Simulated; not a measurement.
# Eu2O3: parallel and opposed starts

Does Eu2O3 prefer parallel or opposed moments?

Calculated with an electronic-structure code; PBEsol; plane-wave spin-polarised DFT, collinear, default PAW files, self-consistent single point.

### 1. The structure

The structure is trigonal, space group P-3m1 (No. 164). The conventional cell has a = 3.788 Å, b = 3.788 Å, c = 5.821 Å, α = 90.00°, β = 90.00°, γ = 120.00°. Eu has 7 O at 2.27 to 2.60 Å nearest. O has 6 Eu at 2.60 Å nearest. Nearest to O lie 4 Eu at 2.27 to 2.38 Å. Farther neighbours and most contacts between anions are not listed.

### 2. Run 1 (ferro ++)

The first start has every moment pointing the same way.

Contents of input.yaml:

```yaml
crystal:
  lattice:
    - [3.7882997899, 0.0, 0.0]
    - [-1.8941498949, 3.2807638552, 0.0]
    - [0.0, 0.0, 5.82083711]
  atoms:
    - { symbol: Eu, position: [0.66666667, 0.33333333, 0.75755591], spin: 7.0 }
    - { symbol: Eu, position: [0.33333333, 0.66666667, 0.24244409], spin: 7.0 }
    - { symbol: O, position: [0.0, 0.0, 0.0] }
    - { symbol: O, position: [0.66666667, 0.33333333, 0.34889643] }
    - { symbol: O, position: [0.33333333, 0.66666667, 0.65110357] }
magnetization:
  spin_polarized: true
kpoints:
  mp_grid: { grid: [8, 8, 6] }
hamiltonian:
  xc: pbesol
scf:
  occupations: { method: fermi_dirac, width: 0.05 }
  lower_state_search: "off"
checkpoint:
  write: ground.run
  compress: false
  write_wavefunctions: false
  write_every: 100000
```

On the command line:

```bash
> dft run input.yaml --threads 4 --pin off --max-ram 8192MiB --backend cpu --events-out ev --progress --plain --runs-dir out
```

Numbers of over 12 decimals in the logs are rounded to 6 here.

Log:

```text
Engine: dft, aarch64-unknown-linux-gnu
Pseudopotentials: kind: paw
Pseudopotential: Eu, paw, valence charge 17, recommended cutoff 420 eV (normal), Eu.paw
Pseudopotential: O, paw, valence charge 6, recommended cutoff 420 eV (normal), O.paw
Functional definition: PBEsol
  exchange = pbesol_x
  correlation = pbesol_c
Crystal: 5 atoms, lattice volume = 72.344 Å³
Basis set: ecut = 420 eV, 1423 PW (Γ)
Bands: 40, of which v1, the nominal top of the filled ones, is band 26 counted from 1 (25 counted from 0)
Symmetry: 12 space group operations
Space group: P-3m1 (ITA 164), of the structure as read, at distance tolerance 4.2e-5 Å
Magnetic group: BNS 164.85 (UNI 1315), of the structure as read, at distance tolerance 4.2e-5 Å
k-points: 50 of 384
Non-local potential: Eu, projectors of the file, l = 0: 3, l = 1: 2, l = 2: 2, l = 3: 3
Non-local potential: O, projectors of the file, l = 0: 2, l = 1: 2, l = 2: 1
PAW form: soft (Blöchl's): semilocal exchange-correlation on the pseudo side does not see the compensation charge
PAW frozen core: Eu, regenerated for the run's functional, and the local potential with it (the file was generated under x = pbe(κ = 0.804, μ = 0.219515), c = pbe(β = 0.066725))
PAW frozen core: O, regenerated for the run's functional, and the local potential with it (the file was generated under x = pbe(κ = 0.804, μ = 0.219515), c = pbe(β = 0.066725))
PAW one-centre angular grid: Eu, 590 points (default); XC on 64 Gauss nodes
PAW one-centre angular grid: O, 110 points (default); XC on 64 Gauss nodes
Initial density: superposition of atomic densities (chi_scale 0.1, normalization cell)
Starting moments: Σ|m| = 14 μB on 2 of 5 sites
Initial wavefunctions: pseudopotential atomic-orbital guess
Functional: x = pbesol(κ = 0.804, μ = 0.123457), c = pbesol(β = 0.046)
SCF iter   1: F=—  HF=-19019.078088 eV  |F-HF|=—  |Δ(HF+E_count)|=         —  Δρ=2.69e-1 (↑2.07e-1 ↓2.69e-1)  dr2=2.36e1  dr2_m=3.37e1  M=12.000 μB ∫|m|=12.484 μB  β_m=1.00  ethr=3.10e-3  ⟨swp⟩=6.0  Hψ=14684  notcnv=0  defer=2
preconditioner: auto → Kerker (q_TF=auto, 2.582 Å⁻¹)  [metal: Δε(μ)=0.004 eV  Ē_g=12.840 eV  σ=0.050 eV  W_gap=0.02  n_scr=22 (ndim 8)  ℏωp=30.2 eV  f_vac=0.000  D(μ)=21.44/eV (n_scr^D=486)]
spin=Collinear: Kerker preconditioning applied to the charge; magnetization (m = ρ↑ − ρ↓) channel mixes plain (no charge-response kernel on spin).
SCF iter   2: F=—  HF=-19005.180247 eV  |F-HF|=—  |Δ(HF+E_count)|=    1.39e1  Δρ=5.26e-2 (↑3.85e-2 ↓5.26e-2)  dr2=4.82e0  dr2_m=6.69e-1  M=12.000 μB ∫|m|=12.543 μB  β_m=1.00  ethr=3.10e-3  ⟨swp⟩=3.0  Hψ=10279  notcnv=0  defer=366
SCF iter   3: F=—  HF=-19010.037361 eV  |F-HF|=—  |Δ(HF+E_count)|=    4.86e0  Δρ=3.62e-2 (↑3.62e-2 ↓1.92e-2)  dr2=1.11e0  dr2_m=1.44e-1  M=12.000 μB ∫|m|=13.130 μB  β_m=1.00  ethr=3.10e-3  ⟨swp⟩=2.6  Hψ=7307  notcnv=0  defer=364
SCF iter   4: F=—  HF=-19013.821233 eV  |F-HF|=—  |Δ(HF+E_count)|=    3.78e0  Δρ=5.87e-2 (↑5.87e-2 ↓1.89e-2)  dr2=4.40e0  dr2_m=3.62e-1  M=12.000 μB ∫|m|=12.426 μB  β_m=0.30  ethr=2.13e-3  ⟨swp⟩=3.6  Hψ=10455  notcnv=0  defer=264
SCF iter   5: F=—  HF=-19016.529396 eV  |F-HF|=—  |Δ(HF+E_count)|=    2.71e0  Δρ=2.98e-2 (↑2.98e-2 ↓7.73e-3)  dr2=9.05e-1  dr2_m=1.09e-1  M=12.000 μB ∫|m|=12.601 μB  β_m=1.00  ethr=2.13e-3  ⟨swp⟩=3.2  Hψ=7696  notcnv=0  defer=245
SCF iter   6: F=—  HF=-19017.915662 eV  |F-HF|=—  |Δ(HF+E_count)|=    1.39e0  Δρ=4.51e-2 (↑4.51e-2 ↓4.03e-3)  dr2=1.36e0  dr2_m=3.72e-1  M=12.000 μB ∫|m|=13.426 μB  β_m=1.00  ethr=1.74e-3  ⟨swp⟩=3.4  Hψ=8446  notcnv=0  defer=244
SCF iter   7: F=—  HF=-19018.183320 eV  |F-HF|=—  |Δ(HF+E_count)|=   2.68e-1  Δρ=1.17e-2 (↑1.17e-2 ↓6.25e-3)  dr2=1.55e-1  dr2_m=2.54e-2  M=12.000 μB ∫|m|=13.185 μB  β_m=1.00  ethr=1.74e-3  ⟨swp⟩=3.0  Hψ=6985  notcnv=0  defer=295
SCF iter   8: F=—  HF=-19018.385819 eV  |F-HF|=—  |Δ(HF+E_count)|=   2.02e-1  Δρ=2.39e-3 (↑1.71e-3 ↓2.39e-3)  dr2=4.15e-3  dr2_m=1.99e-3  M=12.000 μB ∫|m|=13.054 μB  β_m=0.30  ethr=2.99e-4  ⟨swp⟩=2.1  Hψ=6302  notcnv=0  defer=297
Mixer restart at iter 8: flushing history
spin-set hold released at iteration 8 (site moments contracting): the magnetisation degrees of freedom join the quasi-Newton model from the next iteration; the mixer history was flushed
SCF iter   9: F=—  HF=-19018.490229 eV  |F-HF|=—  |Δ(HF+E_count)|=   1.04e-1  Δρ=4.27e-3 (↑4.27e-3 ↓1.32e-3)  dr2=6.99e-3  dr2_m=4.46e-3  M=12.000 μB ∫|m|=13.007 μB  β_m=0.54  ethr=7.99e-6  ⟨swp⟩=2.0  Hψ=7126  notcnv=0  defer=297
SCF iter  10: F=—  HF=-19018.603426 eV  |F-HF|=—  |Δ(HF+E_count)|=   1.13e-1  Δρ=8.56e-3 (↑8.56e-3 ↓2.29e-3)  dr2=7.63e-2  dr2_m=8.04e-3  M=12.000 μB ∫|m|=13.126 μB  β_m=0.42  ethr=7.99e-6  ⟨swp⟩=2.9  Hψ=8322  notcnv=0  defer=299
SCF iter  11: F=—  HF=-19018.596362 eV  |F-HF|=—  |Δ(HF+E_count)|=   7.06e-3  Δρ=1.35e-3 (↑1.35e-3 ↓4.94e-4)  dr2=9.66e-4  dr2_m=4.95e-4  M=12.000 μB ∫|m|=13.005 μB  β_m=0.62  ethr=7.99e-6  ⟨swp⟩=2.5  Hψ=7949  notcnv=0  defer=303
SCF iter  12: F=—  HF=-19018.596405 eV  |F-HF|=—  |Δ(HF+E_count)|=   4.33e-5  Δρ=5.61e-4 (↑5.61e-4 ↓2.30e-4)  dr2=4.30e-4  dr2_m=6.26e-5  M=12.000 μB ∫|m|=13.009 μB  β_m=0.70  ethr=1.86e-6  ⟨swp⟩=1.6  Hψ=4711  notcnv=0  defer=303
SCF iter  13: F=—  HF=-19018.596408 eV  |F-HF|=—  |Δ(HF+E_count)|=   3.28e-6  Δρ=1.34e-4 (↑1.34e-4 ↓1.07e-4)  dr2=8.68e-5  dr2_m=1.32e-6  M=12.000 μB ∫|m|=13.014 μB  β_m=0.77  ethr=8.26e-7  ⟨swp⟩=1.9  Hψ=4455  notcnv=0  defer=303
SCF iter  14: F=—  HF=-19018.596417 eV  |F-HF|=—  |Δ(HF+E_count)|=   8.32e-6  Δρ=1.79e-4 (↑1.79e-4 ↓6.70e-5)  dr2=7.02e-5  dr2_m=3.69e-6  M=12.000 μB ∫|m|=13.015 μB  β_m=0.88  ethr=1.67e-7  ⟨swp⟩=2.2  Hψ=5294  notcnv=0  defer=303
SCF iter  15: F=—  HF=-19018.596417 eV  |F-HF|=—  |Δ(HF+E_count)|=   1.40e-7  Δρ=7.54e-5 (↑7.54e-5 ↓4.52e-5)  dr2=9.26e-6  dr2_m=6.79e-7  M=12.000 μB ∫|m|=13.014 μB  β_m=0.74  ethr=1.35e-7  ⟨swp⟩=2.4  Hψ=5087  notcnv=0  defer=303
SCF iter  16: F=—  HF=-19018.596415 eV  |F-HF|=—  |Δ(HF+E_count)|=   2.17e-6  Δρ=5.48e-5 (↑5.48e-5 ↓2.15e-5)  dr2=2.94e-6  dr2_m=3.51e-7  M=12.000 μB ∫|m|=13.014 μB  β_m=0.87  ethr=1.78e-8  ⟨swp⟩=2.2  Hψ=5698  notcnv=0  defer=303
SCF iter  17: F=—  HF=-19018.596415 eV  |F-HF|=—  |Δ(HF+E_count)|=   5.40e-7  Δρ=3.14e-5 (↑3.14e-5 ↓2.10e-5)  dr2=1.61e-6  dr2_m=5.91e-8  M=12.000 μB ∫|m|=13.014 μB  β_m=0.69  ethr=5.65e-9  ⟨swp⟩=2.3  Hψ=5690  notcnv=0  defer=303
SCF iter  18: F=—  HF=-19018.596415 eV  |F-HF|=—  |Δ(HF+E_count)|=   2.56e-7  Δρ=1.48e-5 (↑1.48e-5 ↓4.31e-6)  dr2=1.50e-7  dr2_m=4.61e-8  M=12.000 μB ∫|m|=13.014 μB  β_m=0.66  ethr=3.10e-9  ⟨swp⟩=2.1  Hψ=5387  notcnv=0  defer=303
SCF iter  19: F=-19018.596415 eV  HF=-19018.596415 eV  |F-HF|=3.02e-8  |Δ(HF+E_count)|=   2.39e-8  Δρ=7.24e-6 (↑7.24e-6 ↓1.13e-6)  dr2=3.18e-8  dr2_m=9.80e-9  M=12.000 μB ∫|m|=13.014 μB  ethr=1.92e-10  ⟨swp⟩=2.7  Hψ=7323  notcnv=0
SCF 1 converged in 19 iterations: F = -19018.596415 eV  dr2 = 3.18e-8
  greatest PAW one-centre occupation: 1.000 electrons in one spin orbital (limit 2), on the Eu atom at site 1 (counted from 0), in its partial waves of l = 0
SCF converged after 19 iterations
Magnetization: 12.0000 μB (32.0000 up, 20.0000 down)
Absolute magnetization: 13.0140 μB (∫|ρ↑−ρ↓|, with the PAW one-centre terms)
Spin contamination: 0.2544 ħ² per cell (⟨S²⟩ above its minimum at these occupations)
Per-site moments (μB) at R_I (Å): [(5.981895, 0.937718), (5.981895, 0.937718), (-0.204522, 1.073713), (-0.146655, 0.937718), (-0.146655, 0.937718)]
Free energy (F): -19018.596415 eV
Harris-Foulkes:  -19018.596415 eV  (|F-HF|=3.02e-8)
Internal energy: -19018.524474 eV  (E = F + TS)
E sigma→0 (E₀):  -19018.560445 eV
Entropy (-TS):   -0.071941 eV (-14.388 meV/atom)
Fermi energy:    11.851462 eV
--- Per-component energies (eV) ---
  E_band       = 94.189535
  E_kinetic    = 1257.795052
  E_local      = -4147.003531  (includes V_loc(G=0)·N_el)
  E_nonlocal   = 1026.902710
  E_hartree    = 1583.934106
  E_xc         = -588.288578
  E_vxc        = -708.068466  (∫ρ·V_xc dr)
  E_paw        = -12994.105001  (= ΣΔE_a)
  E_vpaw       = -503.301819  (= ΣTr[D̂ρ^β])
  E_aug_tail   = 0.007219  (compensation charges beyond the density's cutoff)
  E_ewald      = -5159.045977
  E_core_change = 1.279526  (= ΣΔE_core)
  E_smearing   = -0.071941  (= −TS)
  E_closure    = 0.000000  (closes the sum)
  Σ components = -19018.596415   (vs F -19018.596415, Δ=0.00e0)
```

Elapsed: 5.6 s, on 4 threads of Arm Neoverse V2, shared host; peak memory 0.49 GiB.

Site moment by atom:

| atom | site moment (μB) |
| --- | --- |
| Eu1 | 5.98 |
| Eu2 | 5.98 |
| O3 | -0.20 |
| O4 | -0.15 |
| O5 | -0.15 |

The run ends ferromagnetic, with moments up to 5.98 μB.

### 3. Start 2: antiferro +−

Now an order with opposed moments, at the same cutoff and smearing.

input.yaml: that of step 2 with these lines changed.

```diff
@@ -7,3 +7,3 @@
     - { symbol: Eu, position: [0.66666667, 0.33333333, 0.75755591], spin: 7.0 }
-    - { symbol: Eu, position: [0.33333333, 0.66666667, 0.24244409], spin: 7.0 }
+    - { symbol: Eu, position: [0.33333333, 0.66666667, 0.24244409], spin: -7.0 }
     - { symbol: O, position: [0.0, 0.0, 0.0] }
```

Log:

```text
[...]
Crystal: 5 atoms, lattice volume = 72.344 Å³
Basis set: ecut = 420 eV, 1423 PW (Γ)
Bands: 40, of which v1, the nominal top of the filled ones, is band 26 counted from 1 (25 counted from 0)
Symmetry: 6 space group operations
[...]
k-points: 50 of 384 (time reversal used)
[...]
Starting moments: Σ|m| = 14 μB on 2 of 5 sites
Starting magnetic order: antiferromagnet; an inversion exchanges its spin sublattices: spin-degenerate at every k-point
[...]
SCF iter   1: F=—  HF=-19019.322402 eV  |F-HF|=—  |Δ(HF+E_count)|=         —  Δρ=2.41e-1 (↑2.41e-1 ↓2.41e-1)  dr2=2.33e1  dr2_m=3.39e1  M=-0.000 μB ∫|m|=12.241 μB  β_m=1.00  ethr=3.10e-3  ⟨swp⟩=5.0  Hψ=12515  notcnv=0  defer=301
[...]
SCF iter  15: F=—  HF=-19018.424123 eV  |F-HF|=—  |Δ(HF+E_count)|=   5.15e-3  Δρ=1.26e-2 (↑1.26e-2 ↓6.09e-3)  dr2=6.73e-2  dr2_m=5.16e-2  M=0.119 μB ∫|m|=12.613 μB  β_m=0.30  ethr=8.49e-5  ⟨swp⟩=2.3  Hψ=4333  notcnv=0  defer=521
[...]
spin-set hold released at iteration 15 (site moments' squared step at or under half its running peak, from the soft ceiling on): the magnetisation degrees of freedom join the quasi-Newton model from the next iteration; the mixer history was flushed
SCF iter  16: F=—  HF=-19018.502287 eV  |F-HF|=—  |Δ(HF+E_count)|=   7.82e-2  Δρ=6.05e-2 (↑6.05e-2 ↓5.98e-2)  dr2=6.55e0  dr2_m=1.17e0  M=-1.235 μB ∫|m|=12.560 μB  β_m=0.07  ethr=8.49e-5  ⟨swp⟩=2.8  Hψ=5438  notcnv=0  defer=521  recentre
[...]
SCF iter  32: F=-19018.427459 eV  HF=-19018.427459 eV  |F-HF|=3.86e-8  |Δ(HF+E_count)|=   3.75e-8  Δρ=5.01e-6 (↑2.76e-6 ↓5.01e-6)  dr2=5.89e-8  dr2_m=3.81e-9  M=0.000 μB ∫|m|=12.591 μB  ethr=1.92e-10  ⟨swp⟩=1.7  Hψ=8243  notcnv=0
SCF 1 converged in 32 iterations: F = -19018.427459 eV  dr2 = 5.89e-8
[...]
SCF converged after 32 iterations
Magnetization: 0.0000 μB (26.0000 up, 26.0000 down)
Absolute magnetization: 12.5918 μB (∫|ρ↑−ρ↓|, with the PAW one-centre terms)
[...]
Per-site moments (μB) at R_I (Å): [(5.954687, 0.937718), (-5.954647, 0.937718), (-1.6006413912156442e-7, 1.073713), (0.077189, 0.937718), (-0.077186, 0.937718)]
Free energy (F): -19018.427459 eV
[...]
Internal energy: -19018.348830 eV  (E = F + TS)
E sigma→0 (E₀):  -19018.388145 eV
Entropy (-TS):   -0.078629 eV (-15.726 meV/atom)
Fermi energy:    11.731355 eV
[...]
```

Elapsed: 14 s, on 4 threads; peak memory 0.48 GiB.

Site moment by atom:

| atom | site moment (μB) |
| --- | --- |
| Eu1 | 5.95 |
| Eu2 | -5.95 |
| O3 | 0.00 |
| O4 | 0.08 |
| O5 | -0.08 |

The run ends antiferromagnetic, with moments up to 5.95 μB, 33.8 meV an atom above the first run in free energy.

### 4. Start 3: antiferro q=(0,1/2,0) +−+−

Wavevectors q are in fractions of the reciprocal vectors of the first cell as typed.

This order needs a doubled cell of 10 atoms.

input.yaml, the sections that differ from step 3:

```yaml
crystal:
  lattice:
    - [3.7882997899, 0.0, 0.0]
    - [-3.7882997898, 6.5615277104, 0.0]
    - [0.0, 0.0, 5.82083711]
  atoms:
    - { symbol: Eu, position: [0.66666667, 0.166666665, 0.75755591], spin: 7.0 }
    - { symbol: Eu, position: [0.66666667, 0.666666665, 0.75755591], spin: -7.0 }
    - { symbol: Eu, position: [0.33333333, 0.333333335, 0.24244409], spin: 7.0 }
    - { symbol: Eu, position: [0.33333333, 0.833333335, 0.24244409], spin: -7.0 }
    - { symbol: O, position: [0.0, 0.0, 0.0] }
    - { symbol: O, position: [0.0, 0.5, 0.0] }
    - { symbol: O, position: [0.66666667, 0.166666665, 0.34889643] }
    - { symbol: O, position: [0.66666667, 0.666666665, 0.34889643] }
    - { symbol: O, position: [0.33333333, 0.333333335, 0.65110357] }
    - { symbol: O, position: [0.33333333, 0.833333335, 0.65110357] }
kpoints:
  mp_grid: { grid: [8, 4, 6] }
# magnetization, hamiltonian, scf, checkpoint: as in step 3
```

Log:

```text
[...]
Crystal: 10 atoms, lattice volume = 144.689 Å³
Basis set: ecut = 420 eV, 2819 PW (Γ)
Bands: 80, of which v1, the nominal top of the filled ones, is band 52 counted from 1 (51 counted from 0)
Symmetry: 4 space group operations
[...]
k-points: 66 of 192
[...]
Starting moments: Σ|m| = 28 μB on 4 of 10 sites
[...]
Free energy (F): -38036.838794 eV
[...]
Internal energy: -38036.656881 eV  (E = F + TS)
E sigma→0 (E₀):  -38036.747838 eV
Entropy (-TS):   -0.181913 eV (-18.191 meV/atom)
Fermi energy:    11.709971 eV
[...]
[key lines of the parts left out:]
SCF converged after 20 iterations
Magnetization: 0.0000 μB (52.0000 up, 52.0000 down)
```

The job ended after 20 s (4 threads; peak memory 1.2 GiB; 78 s of CPU time).

Site moment by atom:

| atom | site moment (μB) |
| --- | --- |
| Eu1 | 5.95 |
| Eu2 | -5.95 |
| Eu3 | 5.95 |
| Eu4 | -5.95 |
| O5 | 0.00 |
| O6 | 0.00 |
| O7 | -0.07 |
| O8 | 0.07 |
| O9 | -0.07 |
| O10 | 0.07 |

The run ends antiferromagnetic, with moments up to 5.95 μB, 35.4 meV an atom above the first run in free energy.

### 5. Order 4, typed as antiferro q=(0,0,1/2) +−−+

The density is converged from the given moments; the state reached depends on that start.

The cell is doubled to 10 atoms to hold this order.

This run holds the same structure in another cell (b 7.577 → 3.788 Å, c 5.821 → 11.642 Å).

input.yaml, the sections that differ from step 4:

```yaml
crystal:
  lattice:
    - [3.7882997899, 0.0, 0.0]
    - [-1.8941498949, 3.2807638552, 0.0]
    - [0.0, 0.0, 11.64167422]
  atoms:
    - { symbol: Eu, position: [0.66666667, 0.33333333, 0.378777955], spin: 7.0 }
    - { symbol: Eu, position: [0.66666667, 0.33333333, 0.878777955], spin: -7.0 }
    - { symbol: Eu, position: [0.33333333, 0.66666667, 0.121222045], spin: -7.0 }
    - { symbol: Eu, position: [0.33333333, 0.66666667, 0.621222045], spin: 7.0 }
    - { symbol: O, position: [0.0, 0.0, 0.0] }
    - { symbol: O, position: [0.0, 0.0, 0.5] }
    - { symbol: O, position: [0.66666667, 0.33333333, 0.174448215] }
    - { symbol: O, position: [0.66666667, 0.33333333, 0.674448215] }
    - { symbol: O, position: [0.33333333, 0.66666667, 0.325551785] }
    - { symbol: O, position: [0.33333333, 0.66666667, 0.825551785] }
kpoints:
  mp_grid: { grid: [8, 8, 3] }
# magnetization, hamiltonian, scf, checkpoint: as in step 4
```

Log:

```text
[...]
Crystal: 10 atoms, lattice volume = 144.689 Å³
Basis set: ecut = 420 eV, 2859 PW (Γ)
Bands: 80, of which v1, the nominal top of the filled ones, is band 52 counted from 1 (51 counted from 0)
Symmetry: 12 space group operations
[...]
k-points: 25 of 192
[...]
Starting moments: Σ|m| = 28 μB on 4 of 10 sites
[...]
Per-site moments (μB) at R_I (Å): [(5.971064, 0.937718), (-5.971064, 0.937718), (-5.971064, 0.937718), (5.971064, 0.937718), (0.207120, 1.073713), (-0.207120, 1.073713), (0.098109, 0.937718), (-0.098109, 0.937718), (-0.098109, 0.937718), (0.098109, 0.937718)]
Free energy (F): -38037.087000 eV
[...]
Internal energy: -38036.945347 eV  (E = F + TS)
E sigma→0 (E₀):  -38037.016173 eV
Entropy (-TS):   -0.141654 eV (-14.165 meV/atom)
Fermi energy:    11.766703 eV
[...]
[key lines of the parts left out:]
SCF converged after 19 iterations
Magnetization: 0.0000 μB (52.0000 up, 52.0000 down)
```

The job ended after 6.5 s (4 threads; peak memory 0.77 GiB).

The run ends antiferromagnetic, with moments up to 5.97 μB, 10.6 meV an atom above the first run in free energy.

(Part 1 of 2 ends here.)

[Logs and program files are shortened in this print: banners, set-up blocks, solver, clock and traceback lines can be left out without a mark of their own.]

[Logs are printed without paths, hosts, clocks, repeated set-up lines and the standing remarks that a program may print on its own settings, such as how far it seeks lower states.]

[Hosts, paths, dates, database ids (printed as entryN), source tags and the programs' standing remarks are cut or masked in the printed files.]

[Where a cell is said to come from a database of computed structures, the database is the Materials Project.]
